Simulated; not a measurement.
# Calculated records

**InRh (Pm-3m): phonons and vibrational spectra**

It takes space group Pm-3m (No. 221, cubic). The conventional cell has a = 3.189 Å, b = 3.189 Å, c = 3.189 Å, α = 90.00°, β = 90.00°, γ = 90.00°. In has 8 Rh at 2.76 Å nearest. Rh has 8 In at 2.76 Å nearest. Farther neighbours are not listed.

```xyz
2
Lattice="3.1890 0.0000 0.0000 0.0000 3.1890 0.0000 0.0000 0.0000 3.1890" Properties=species:S:1:pos:R:3 pbc="T T T"
In    1.5945    1.5945    1.5945
Rh    0.0000    0.0000    0.0000
```

- method: DFT PBEsol, scalar-relativistic, plane waves, PAW; PAW set soft_1
- program: unnamed code
- settings of one run: cutoff 420 eV, 16×16×16 k-mesh, 4×4×4 q-mesh, Methfessel-Paxton occupations, smearing width 0.2 eV, PAW set soft 1
- cost: 2 runs, 10 min in all on 4 threads of Arm Neoverse V1, shared host (the runs of this entry)
- notes: The program’s warnings: eigensolver not converged. With no gap, or one that is small against the smearing, the frequencies hang on the k mesh and the smearing, most of all near Kohn anomalies. The PAW files were made for PBE and serve the other functionals too. A phonon run warned that its eigensolver left some bands unconverged in a pass. These are harmonic frequencies at zero temperature: anharmonic shifts, linewidths and thermal expansion are left out.
- space group (within 0.01 Å): Pm-3m
- volume per atom: 16.2 Å³
- electronic character: no gap on this mesh
- highest optical mode at the zone centre (no LO-TO term): 178 cm⁻¹
- lowest optical zone-centre mode: 178 cm⁻¹
- lowest mode on the q mesh (acoustic modes at Γ apart): 65.6 cm⁻¹
- highest frequency on the path or at a solved wavevector: 210 cm⁻¹
- zero-point energy per atom: 25.6 meV
- heat capacity at 300 K: 24.0 J/(mol atoms K)
- vibrational entropy at 300 K: 37.1 J/(mol atoms K)
- Debye temperature (second moment): 267 K
- imaginary modes on the 4×4×4 q mesh: none

The structure is a minimum as far as tested: no mode is imaginary at the 10 irreducible wavevectors of the 4×4×4 mesh, and the softest away from the acoustic zeros lies at 66 cm⁻¹. The optical modes at Γ form one degenerate level at 178 cm⁻¹.

[Logs are printed without paths, hosts, clocks, repeated set-up lines and the standing remarks that a program may print on its own settings, such as how far it seeks lower states.]

[Hosts, paths, dates, database ids (printed as entryN), source tags and the programs' standing remarks are cut or masked in the printed files.]
